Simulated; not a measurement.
# Angle-resolved view of the (001) face of In (8-atom slab), part 2 of 3

How far below the vacuum do the levels of the (001) face of In (8-atom slab) lie, and where along the normal do they sit?

DFT, PBEsol, plane-wave PAW, default files, scalar-relativistic (the session's first sound run).

So far, work function, upper face (eV): step 3 (relaxation) 4.09.

## (4) Bands by layer

The main run: bands along the zone's path, each state's share in the top and middle regions, the DOS and the planar potential.

File input.yaml:

```yaml
crystal:
  lattice:
    - [3.25094, 0.0, 0.0]
    - [0.0, 3.25094, 0.0]
    - [0.0, 0.0, 30.3159]
  atoms:
    - { symbol: In, position: [1.0, 1.0, 0.7790452571] }
    - { symbol: In, position: [0.5, 0.5, 0.699820509] }
    - { symbol: In, position: [1.0, 1.0, 0.6217121869] }
    - { symbol: In, position: [0.5, 0.5, 0.540798723] }
    - { symbol: In, position: [1.0, 1.0, 0.459201277] }
    - { symbol: In, position: [0.5, 0.5, 0.3782878131] }
    - { symbol: In, position: [1.0, 1.0, 0.300179491] }
    - { symbol: In, position: [0.5, 0.5, 0.2209547429] }
kpoints:
  mp_grid: { grid: [12, 12, 1] }
scf:
  occupations: { method: fermi_dirac, width: 0.05 }
  n_extra_bands: 12
hamiltonian:
  xc: pbesol
  pseudopotentials: { kind: paw }
output:
  forces: true
  write_potential: true
  volumetric_format: []
  efg: { contact_densities: true }
  dos:
    projected: true
    de: 0.05
    e_range: [-30, 12]
    method: { smearing: { sigma: 0.15, scheme: gaussian } }
  eigenstates:
    kpoints:
      - [0.5, 0.5, 0.0]
      - [0.475, 0.475, 0.0]
      - [0.45, 0.45, 0.0]
      - [0.425, 0.425, 0.0]
      - [0.4, 0.4, 0.0]
      - [0.375, 0.375, 0.0]
      # [... 40 more points ...]
      - [0.5, 0.42857143, 0.0]
      - [0.5, 0.46428571, 0.0]
    e_range: [-8.0, 4.0]
    unfold:
      supercell_matrix: [[1, 0, 0], [0, 1, 0], [0, 0, 1]]
      layers:
        axis: 3
        edges: [0.089011, 0.339233, 0.381721, 0.618279, 0.660766, 0.910989]
```

On the command line:

```bash
$ dft run input.yaml --threads 4 --pin off --max-ram 8192MiB --backend cpu --events-out ev --progress --plain --runs-dir out
```

Numbers of over 12 decimals in the logs are rounded to 6 here.

Output:

```text
[...]
Crystal: 8 atoms, lattice volume = 320.397 Å³
Basis set: ecut = 420 eV, 6317 PW (Γ), exchange–correlation on 48×48×432 points (8 copies of the dense FFT grid, shifted against one another)
Bands: 64, of which v1, the nominal top of the filled ones, is band 52 counted from 1 (51 counted from 0)
Symmetry: 16 space group operations
[...]
k-points: 28 of 144
[...]
SCF iter   1: F=—  HF=-44202.693242 eV  |F-HF|=—  |Δ(HF+E_count)|=         —  Δρ=2.58e-3  dr2=1.24e-1  ethr=1.77e-3  ⟨swp⟩=6.6  Hψ=6931  notcnv=0  defer=28
[...]
SCF iter   7: F=-44202.670931 eV  HF=-44202.670931 eV  |F-HF|=2.26e-8  |Δ(HF+E_count)|=   2.26e-7  Δρ=2.93e-6  dr2=2.59e-8  ethr=9.62e-11  ⟨swp⟩=17.1  Hψ=14931  notcnv=0
SCF 1 converged in 7 iterations: F = -44202.670931 eV  dr2 = 2.59e-8
[...]
SCF converged after 7 iterations
Free energy (F): -44202.670931 eV
[...]
Internal energy: -44202.632945 eV  (E = F + TS)
E sigma→0 (E₀):  -44202.651938 eV
Entropy (-TS):   -0.037986 eV (-4.748 meV/atom)
Fermi energy:    5.136182 eV
[...]
--- Forces (eV/Å), atoms counted from 1 ---
  atom   1  In     0.00000000     0.00000000     0.04992946
  atom   2  In    -0.00000000     0.00000000     0.02025478
  atom   3  In     0.00000000     0.00000000    -0.08731292
  atom   4  In     0.00000000     0.00000000    -0.01525236
  atom   5  In     0.00000000     0.00000000     0.01525236
  atom   6  In     0.00000000     0.00000000     0.08731292
  atom   7  In    -0.00000000     0.00000000    -0.02025478
  atom   8  In    -0.00000000     0.00000000    -0.04992946
  max |Σ_I F_I| component: 6.94e-18 eV/Å
[...]
atom   1  In V_zz =    +4.687110   η = 0.0000   by run symmetry: allowed
            electrostatic potential = -7934.086613 V   contact ρ = 1131439.389766 e/Å³
  atom   2  In V_zz =    +0.225864   η = 0.0000   by run symmetry: allowed
            electrostatic potential = -7934.077268 V   contact ρ = 1131416.836738 e/Å³
  atom   3  In V_zz =    +1.253616   η = 0.0000   by run symmetry: allowed
            electrostatic potential = -7934.101000 V   contact ρ = 1131425.185958 e/Å³
  atom   4  In V_zz =    +2.227673   η = 0.0000   by run symmetry: allowed
            electrostatic potential = -7934.111802 V   contact ρ = 1131427.262739 e/Å³
  atom   5  In V_zz =    +2.227673   η = 0.0000   by run symmetry: allowed
            electrostatic potential = -7934.111802 V   contact ρ = 1131427.262739 e/Å³
  atom   6  In V_zz =    +1.253616   η = 0.0000   by run symmetry: allowed
            electrostatic potential = -7934.101000 V   contact ρ = 1131425.185958 e/Å³
  atom   7  In V_zz =    +0.225864   η = 0.0000   by run symmetry: allowed
            electrostatic potential = -7934.077268 V   contact ρ = 1131416.836738 e/Å³
  atom   8  In V_zz =    +4.687110   η = 0.0000   by run symmetry: allowed
            electrostatic potential = -7934.086613 V   contact ρ = 1131439.389766 e/Å³
--- Band table (eV; the first three rows and the last of 28) ---
  k-point 0: bands = [... 48 lower, 3.0845, 4.6572, 6.3922, 7.9155, 8.7553, 9.7428, 9.8947, 9.8947, ... 8 higher]
  k-point 1: bands = [... 48 lower, 3.2061, 4.7453, 6.4437, 7.9329, 8.7211, 8.7842, 9.0276, 9.4628, ... 8 higher]
  k-point 2: bands = [... 48 lower, 3.5634, 4.9571, 6.2746, 6.8613, 7.1956, 7.4587, 7.9735, 8.6036, ... 8 higher]
  k-point 27: bands = [... 48 lower, 3.8114, 3.8114, 4.0301, 4.0301, 4.0896, 4.0896, 4.8326, 4.8326, ... 8 higher]
```

Elapsed: 20 s, on 4 threads of Arm Neoverse V2, shared host; peak memory 1.2 GiB.

Numbers from this step:

* free energy: -44202.6709 eV
* energy at zero smearing: -44202.6519 eV
* smearing term TS: 0.03799 eV
* Fermi energy: 5.136 eV
* share of occupied states in no projected shell: 0.0016 of the occupied states in the window
* DOS at the Fermi level: 4.395 states/eV/cell
* work function, upper face: 4.123 eV
* work function, lower face: 4.123 eV

A(k,E), total over k along the path and E. Zero: Fermi level.

Values in eV⁻¹, 12 rows by 16 columns, each cell a mean:
```
3.5 3.4 3.0 3.6 2.7 0.4 0.2 0.4 2.0 1.1 1.5 1.8 0.8 0.3 4.0 3.3
2.0 4.7 3.9 3.8 1.4 0.8 1.0 1.0 1.8 2.0 1.5 0.4 1.1 2.2 2.3 2.8
3.9 4.0 3.9 3.1 1.1 0.5 0.2 0.3 1.3 1.7 1.2 2.0 1.4 1.8 4.1 2.7
3.9 1.7 2.0 0.7 0.7 0.7 1.0 0.9 0.9 2.2 1.8 2.0 2.1 1.5 3.0 5.3
8.6 4.6 1.5 0.3 0.6 0.9 0.3 0.6 1.0 2.1 1.8 0.8 1.7 2.3 1.3 7.0
2.8 1.9 1.3 1.1 0.4 0.3 0.9 0.6 0.2 0.8 2.3 2.1 2.1 1.6 2.3 3.8
1.0 1.4 1.1 1.0 0.9 1.0 0.6 0.8 1.1 1.4 1.3 2.1 1.2 1.7 4.3 0.9
0.2 1.9 1.1 0.8 1.0 0.4 0.6 0.4 0.8 0.9 2.5 2.1 2.7 4.2 2.5 0.1
0.1 1.3 1.3 1.0 0.6 1.0 1.1 1.1 0.6 1.0 2.2 3.2 4.3 3.2 0.2 0.1
0.0 0.3 1.9 1.2 1.0 0.9 0.4 0.7 1.0 1.1 1.6 3.8 2.1 0.2 0.1 0.0
0.0 0.0 1.3 1.5 1.1 0.7 0.9 0.7 1.0 1.3 1.8 0.3 0.1 0.1 0.0 0.0
0.0 0.0 0.2 1.9 1.2 1.1 1.0 1.1 1.2 1.7 0.8 0.1 0.1 0.0 0.0 0.0
```
Columns: k along the path (Å⁻¹) from 0 to 3.30; rows upwards: E (eV) from -7.7 to 2.24.

A(k,E), top over k along the path and E. Zero: Fermi level.

Ten even steps from '0' (0.00 eV⁻¹) to '9' (2.61 eV⁻¹), each cell a mean:
```
322413333000000211121321002532
334342331110000110101000000423
123323431011111112110000121131
246455410000000021111112212122
143434211000000022111210023411
341112100111011121111001321573
322120010000110003122233113253
942200001000000012211100132129
986310000110001100211002311039
332111100001111000221332110243
121111010000000000022002200441
011111101000000011012221013420
011111100111111100200000134300
002111011000000011031012334100
001110101100000110123333442000
000111010011111001013343420000
000111101000000010112444100000
000011000100000100012210000000
000011110011111001111000000000
000002111100000111110000000000
000001111011111011110000000000
000000211100000111200000000000
```
Columns: k along the path (Å⁻¹) from 0 to 3.30; rows upwards: E (eV) from -7.7 to 2.24.

A(k,E), middle over k along the path and E. Zero: Fermi level.

Ten even steps from '_' (0.01 eV⁻¹) to '@' (3.96 eV⁻¹), each cell a mean:
```
==::..--..::====::____________..........__::::______::----==
--::------::::::::____________::..__..__..____________++..--
....::::::::::--________....__..::......__________::::::--..
::--++--====--..________________::........__..::::..::::::::
..==++++++==--....______________......__..::..____..::--....
--==......::..____....______..............______::..__==++--
::::....::____..________________..::......::::::____::::**::
%%--..::..______..______________..::........______::::::::%%
@@##**--::..______..__________..__..::....____..::..::__--@@
==--::........________......________::::..::::....::__..====
..::....______..______________________::..____::::____----..
__........______..______________........::----..____::==--__
__....______________....__....______::__________..----==____
____::..__________________________..__--______::----==..____
____......__..____..__________..____..::----------==::______
______....____..____..........____..__..--------==--________
______......____..______________..____..::--==++::__________
______......______..__________..______..::==--..____________
________......______..........______....::__________________
__________::....__________________......____________________
__________........__....__....__........____________________
____________::......__________......::______________________
```
Columns: k along the path (Å⁻¹) from 0 to 3.30; rows upwards: E (eV) from -7.7 to 2.24.

Peaks of A(k,E) at the labelled points: for each region the eleven nearest the zero at most, each over 6 % of that point's highest, and the highest may be left out; weight and spread sum the levels within three half widths or 0.3 eV, so near peaks share levels. Peaks of the spectral function, the first 40 of 71 rows:

| point | weight on | E (eV) | A (1/eV) | weight near the peak | rms spread of levels (eV) |
| --- | --- | --- | --- | --- | --- |
| M | total | -1.9 | 8.754 | 6 | 0.129 |
| M | total | -1.62 | 17.21 | 10 | 0.192 |
| M | total | -1.32 | 10.72 | 8 | 0.194 |
| M | total | -1.08 | 13.51 | 6 | 0.12 |
| M | total | -0.3 | 6.892 | 2 | 0 |
| M | total | 0.54 | 6.684 | 2 | 0 |
| M | total | 1.52 | 6.946 | 2 | 0 |
| M | total | 1.92 | 7.009 | 2 | 0 |
| M | top | -1.9 | 1.535 | 1.213 | 0.115 |
| M | top | -1.64 | 3.99 | 1.741 | 0.126 |
| M | top | -1.32 | 2.324 | 2.234 | 0.194 |
| M | top | -1.08 | 4.383 | 1.705 | 0.1 |
| M | top | -0.3 | 1.72 | 0.496 | 0 |
| M | top | 0.54 | 1.642 | 0.49 | 0 |
| M | top | 1.52 | 1.969 | 0.585 | 0 |
| M | top | 1.92 | 1.119 | 0.293 | 0 |
| M | middle | -1.92 | 4.085 | 2.412 | 0.139 |
| M | middle | -1.62 | 5.809 | 4.079 | 0.224 |
| M | middle | -1.32 | 5.139 | 2.752 | 0.173 |
| M | middle | -1.06 | 4.044 | 2.321 | 0.133 |
| M | middle | -0.3 | 2.637 | 0.772 | 0 |
| M | middle | 0.54 | 1.988 | 0.587 | 0 |
| M | middle | 1.52 | 2.587 | 0.729 | 0 |
| M | middle | 1.92 | 3.63 | 1.077 | 0 |
| Γ | total | -7.26 | 3.201 | 1 | 0 |
| Γ | total | -6.2 | 3.239 | 1 | 0 |
| Γ | total | -4.9 | 3.227 | 1 | 0 |
| Γ | total | -3.58 | 3.197 | 1 | 0 |
| Γ | total | -2.06 | 3.2 | 1 | 0 |
| Γ | total | -0.48 | 3.218 | 1 | 0 |
| Γ | total | 1.26 | 3.214 | 1 | 0 |
| Γ | top | -7.26 | 0.788 | 0.246 | 0 |
| Γ | top | -6.2 | 0.881 | 0.272 | 0 |
| Γ | top | -4.9 | 0.917 | 0.284 | 0 |
| Γ | top | -3.58 | 0.854 | 0.267 | 0 |
| Γ | top | -2.06 | 0.879 | 0.274 | 0 |
| Γ | top | -0.48 | 0.954 | 0.297 | 0 |
| Γ | top | 1.26 | 0.952 | 0.296 | 0 |
| Γ | middle | -7.26 | 0.923 | 0.287 | 0 |
| Γ | middle | -6.2 | 1.154 | 0.357 | 0 |

The DOS has structure finer than the step of the table below, so its rows give means over 0.5 eV, whole bins alone (the curve runs from -16.7 to 2.02 eV). Peaks (eV: height): total -14.38: 151; In 5p -0.47: 3.53, -0.07: 3.44, 0.93: 3.68, 1.82: 3.39; In 5s -5.28: 1.53, -3.88: 2.29, -3.08: 1.95, -0.47: 1.46; In 4d -14.38: 151.

DOS against E, zero at the Fermi level; means over each step; values in states/eV/cell:

| E (eV) | total | In 5p | In 5s | In 4d |
| --- | --- | --- | --- | --- |
| -15.5 | 0 | 0 | 0 | 0 |
| -15.0 | 4.56 | 0.0127 | 0.00950 | 4.54 |
| -14.5 | 113 | 0.343 | 0.138 | 113 |
| -14.0 | 42.3 | 0.0803 | 0.0147 | 42.2 |
| -13.5 | 0.00851 | 6.1e-6 | 0 | 0.00850 |
| -13.0 | 0 | 0 | 0 | 0 |
| -12.5 | 0 | 0 | 0 | 0 |
| -12.0 | 0 | 0 | 0 | 0 |
| -11.5 | 0 | 0 | 0 | 0 |
| -11.0 | 0 | 0 | 0 | 0 |
| -10.5 | 0 | 0 | 0 | 0 |
| -10.0 | 0.00216 | 2.0e-4 | 0.00197 | 0 |
| -9.5 | 0.320 | 0.0655 | 0.254 | 0 |
| -9.0 | 0.848 | 0.300 | 0.546 | 9.9e-4 |
| -8.5 | 1.22 | 0.551 | 0.662 | 0.00327 |
| -8.0 | 1.34 | 0.667 | 0.665 | 0.00580 |
| -7.5 | 1.76 | 0.923 | 0.820 | 0.0105 |
| -7.0 | 1.84 | 0.977 | 0.850 | 0.0137 |
| -6.5 | 2.05 | 1.10 | 0.926 | 0.0183 |
| -6.0 | 2.37 | 1.25 | 1.09 | 0.0222 |
| -5.5 | 2.46 | 1.25 | 1.18 | 0.0265 |
| -5.0 | 2.62 | 1.30 | 1.28 | 0.0279 |
| -4.5 | 3.03 | 1.31 | 1.67 | 0.0331 |
| -4.0 | 3.36 | 1.30 | 2.01 | 0.0373 |
| -3.5 | 2.73 | 0.977 | 1.71 | 0.0266 |
| -3.0 | 3.20 | 1.34 | 1.81 | 0.0230 |
| -2.5 | 2.81 | 1.40 | 1.37 | 0.0176 |
| -2.0 | 2.80 | 1.81 | 0.947 | 0.0165 |
| -1.5 | 3.33 | 2.28 | 0.989 | 0.0221 |
| -1.0 | 3.30 | 2.63 | 0.613 | 0.0246 |
| -0.5 | 4.44 | 3.12 | 1.23 | 0.0255 |
| 0.0 | 3.92 | 2.84 | 0.993 | 0.0229 |
| 0.5 | 3.21 | 2.25 | 0.879 | 0.0182 |
| 1.0 | 4.87 | 3.46 | 1.26 | 0.0253 |
| 1.5 | 3.55 | 2.66 | 0.773 | 0.0174 |

Simulated valence spectra by photon energy, shown to 13 eV, since a deeper line would dwarf them at some energies; the 100 % can be that line's tail at the edge; this run's widths, added to any smearing of the DOS itself: Gaussian 0.15 eV, Lorentzian 0.1 eV plus 0.05 an eV of depth. The intensity by binding energy, zero at the Fermi level; values in % of the maximum within 13 eV:

| binding energy (eV) | 21.2 eV | 150 eV | 1253.6 eV | 1486.7 eV | 5950 eV |
| --- | --- | --- | --- | --- | --- |
| -1.0 | 1.69 | 2.31 | 1.09 | 1.12 | 2.03 |
| -0.5 | 3.61 | 3.61 | 1.34 | 1.40 | 3.13 |
| 0.0 | 52.8 | 32.0 | 5.84 | 6.54 | 27.2 |
| 0.5 | 98.6 | 63.7 | 10.7 | 12.1 | 54.1 |
| 1.0 | 80.9 | 43.2 | 8.01 | 8.97 | 36.2 |
| 1.5 | 70.4 | 53.0 | 8.79 | 9.88 | 43.3 |
| 2.0 | 57.0 | 50.4 | 8.08 | 9.06 | 40.0 |
| 2.5 | 44.5 | 60.3 | 8.90 | 10.00 | 47.2 |
| 3.0 | 41.6 | 72.7 | 10.2 | 11.4 | 55.5 |
| 3.5 | 33.2 | 71.8 | 9.83 | 11.0 | 52.9 |
| 4.0 | 39.2 | 79.5 | 11.1 | 12.4 | 59.1 |
| 4.5 | 39.7 | 70.5 | 10.3 | 11.5 | 52.5 |
| 5.0 | 38.7 | 57.8 | 9.33 | 10.3 | 44.3 |
| 5.5 | 37.2 | 52.9 | 9.06 | 9.98 | 41.0 |
| 6.0 | 35.8 | 48.7 | 8.84 | 9.68 | 37.9 |
| 6.5 | 32.2 | 43.2 | 8.54 | 9.29 | 34.3 |
| 7.0 | 28.8 | 40.0 | 8.49 | 9.17 | 31.9 |
| 7.5 | 25.5 | 36.8 | 8.59 | 9.21 | 29.9 |
| 8.0 | 19.9 | 32.4 | 8.61 | 9.13 | 26.7 |
| 8.5 | 15.2 | 29.5 | 9.00 | 9.45 | 24.8 |
| 9.0 | 9.40 | 25.1 | 9.44 | 9.78 | 21.6 |
| 9.5 | 4.25 | 18.6 | 10.0 | 10.2 | 16.7 |
| 10.0 | 1.83 | 14.5 | 11.4 | 11.5 | 13.8 |
| 10.5 | 1.11 | 15.8 | 14.2 | 14.3 | 15.5 |
| 11.0 | 0.790 | 19.6 | 18.6 | 18.6 | 19.4 |
| 11.5 | - | 26.1 | 25.4 | 25.5 | 26.0 |
| 12.0 | - | 37.5 | 37.0 | 37.1 | 37.4 |
| 12.5 | - | 59.2 | 58.9 | 58.9 | 59.1 |

Maxima picked by a test of local sharpness, so broad peaks and shoulders can be missing; peaks within 0.45 eV of a curve's cut are left out. Valence peaks, by row:

| photon energy (eV) | binding energy (eV) | height (% of the maximum within 13 eV) | main shell | its share (%) |
| --- | --- | --- | --- | --- |
| 21.2 | 6.65 | 32.66 | In 5p | 99.33 |
| 21.2 | 5.95 | 35.88 | In 5p | 99.3 |
| 21.2 | 5.2 | 40.28 | In 5p | 99.23 |
| 21.2 | 4.45 | 40.1 | In 5p | 99 |
| 21.2 | 3.9 | 39.79 | In 5p | 98.84 |
| 21.2 | 2.75 | 46.13 | In 5p | 99.17 |
| 21.2 | 1.55 | 71.23 | In 5p | 99.63 |
| 21.2 | 0.55 | 100 | In 5p | 99.73 |
| 150 | 14.35 | 1067 | In 4d | 99.72 |
| 150 | 6.65 | 43.56 | In 5s | 76.02 |
| 150 | 5.2 | 58.58 | In 5s | 80.85 |
| 150 | 3.9 | 81.15 | In 5s | 86.87 |
| 150 | 3 | 72.89 | In 5s | 85.35 |
| 150 | 1.6 | 57.2 | In 5s | 71.32 |
| 150 | 0.45 | 64.49 | In 5s | 65.65 |
| 1254 | 14.4 | 1071 | In 4d | 99.96 |
| 1254 | 3.9 | 11.24 | In 5s | 59.01 |
| 1254 | 2.95 | 10.19 | In 5s | 58.64 |
| 1254 | 1.6 | 9.231 | In 5s | 42.69 |
| 1254 | 0.5 | 10.81 | In 5p | 45.55 |
| 1487 | 14.4 | 1071 | In 4d | 99.95 |
| 1487 | 3.9 | 12.6 | In 5s | 61.15 |
| 1487 | 2.95 | 11.47 | In 5s | 60.58 |
| 1487 | 1.6 | 10.38 | In 5s | 44.13 |
| 1487 | 0.5 | 12.21 | In 5p | 46.08 |
| 5950 | 14.4 | 1068 | In 4d | 99.76 |
| 5950 | 6.65 | 34.75 | In 5s | 68.31 |
| 5950 | 5.2 | 45.09 | In 5s | 73.78 |
| 5950 | 3.9 | 60.31 | In 5s | 81.39 |
| 5950 | 2.95 | 55.74 | In 5s | 79.71 |
| 5950 | 1.6 | 46.35 | In 5s | 63.16 |
| 5950 | 0.45 | 54.89 | In 5s | 59.49 |

The planar mean, electrostatic potential oscillates, so the rows of the table below give means over windows of 2.39 Å about each position, cut where the curve ends. Its maxima inside the range that stand out by 2 % of the span (Å: eV): 7.9: -0.0273, 10.2: -0.132, 12.6: 0.296, 15.2: 0.414, 17.7: 0.296, 20.1: -0.132, 22.5: -0.0273. Its minima: 6.7: -10.2, 9.1: -10.3, 11.5: -10.3, 13.9: -10.2, 16.4: -10.2, 18.8: -10.3, 21.2: -10.3, 23.6: -10.2.

From the Fermi level. Table of planar mean, electrostatic potential by z; means over each step:

z (Å), planar mean, electrostatic potential (eV) and a bar from the least value:
```
     1.20        4.1 ##############################
     3.58        4.1 ##############################
     5.97       -3.2 #######
     8.36       -5.3 
    10.75       -5.4 
    13.14       -5.0 #
    15.53       -4.9 ##
    17.92       -4.9 #
    20.31       -5.4 
    22.70       -5.2 #
    25.09        1.0 ####################
    27.48        4.1 ##############################
    29.87        4.1 ##############################
```

Recipe: projected DOS times atomic cross section and asymmetry factor (linear light, 30° from the polarisation), occupied states only, Fermi edge at 300 K, a Lorentzian width of 0.1 eV growing by 0.05 eV per eV of binding energy, and a resolution of 0.15 eV. Each atom is damped by exp[−depth/(λ cos θ)], θ = 30° from the normal, λ from the universal curve. Curves are cut 10 eV under the photon energy, above any shell that the free atom's threshold puts out of reach, or at the lower edge of the window: 11.2 eV at 21.2 eV, 16.7 eV at 150 eV, 16.7 eV at 1253.6 eV, 16.7 eV at 1486.7 eV and 16.7 eV at 5950 eV. Matrix elements of the solid and inelastic losses aren't modelled, nor non-dipole terms, which matter above 3 keV.

How the area divides among the shells (%):

| shell | 21.2 eV | 150 eV | 1253.6 eV | 1486.7 eV | 5950 eV |
| --- | --- | --- | --- | --- | --- |
| In 5s | 0.6 | 18.6 | 2.2 | 2.6 | 14.0 |
| In 5p | 99.4 | 4.1 | 1.2 | 1.4 | 4.5 |
| In 4d | 0.0 | 77.3 | 96.5 | 96.0 | 81.5 |

Cross sections used, in Mb an electron:

| shell | 21.2 eV | 150 eV | 1253.6 eV | 1486.7 eV | 5950 eV |
| --- | --- | --- | --- | --- | --- |
| In 5s | 0.0079 | 0.016 | 6.7e-4 | 5.0e-4 | 3.6e-5 |
| In 5p | 0.37 | 0.0050 | 3.3e-4 | 2.4e-4 | 1.1e-5 |
| In 4d | - | 0.037 | 0.0048 | 0.0031 | 4.1e-5 |

[end of part 2 of 3]

[Logs are printed without paths, hosts, clocks, repeated set-up lines and the standing remarks that a program may print on its own settings, such as how far it seeks lower states.]

[Hosts, paths, dates, database ids (printed as entryN), source tags and the programs' standing remarks are cut or masked in the printed files.]

[Maps of the electrostatic potential energy from the program leave out the sawtooth potential of an applied field or a dipole correction, so their vacuum need not be flat; work functions include it.]
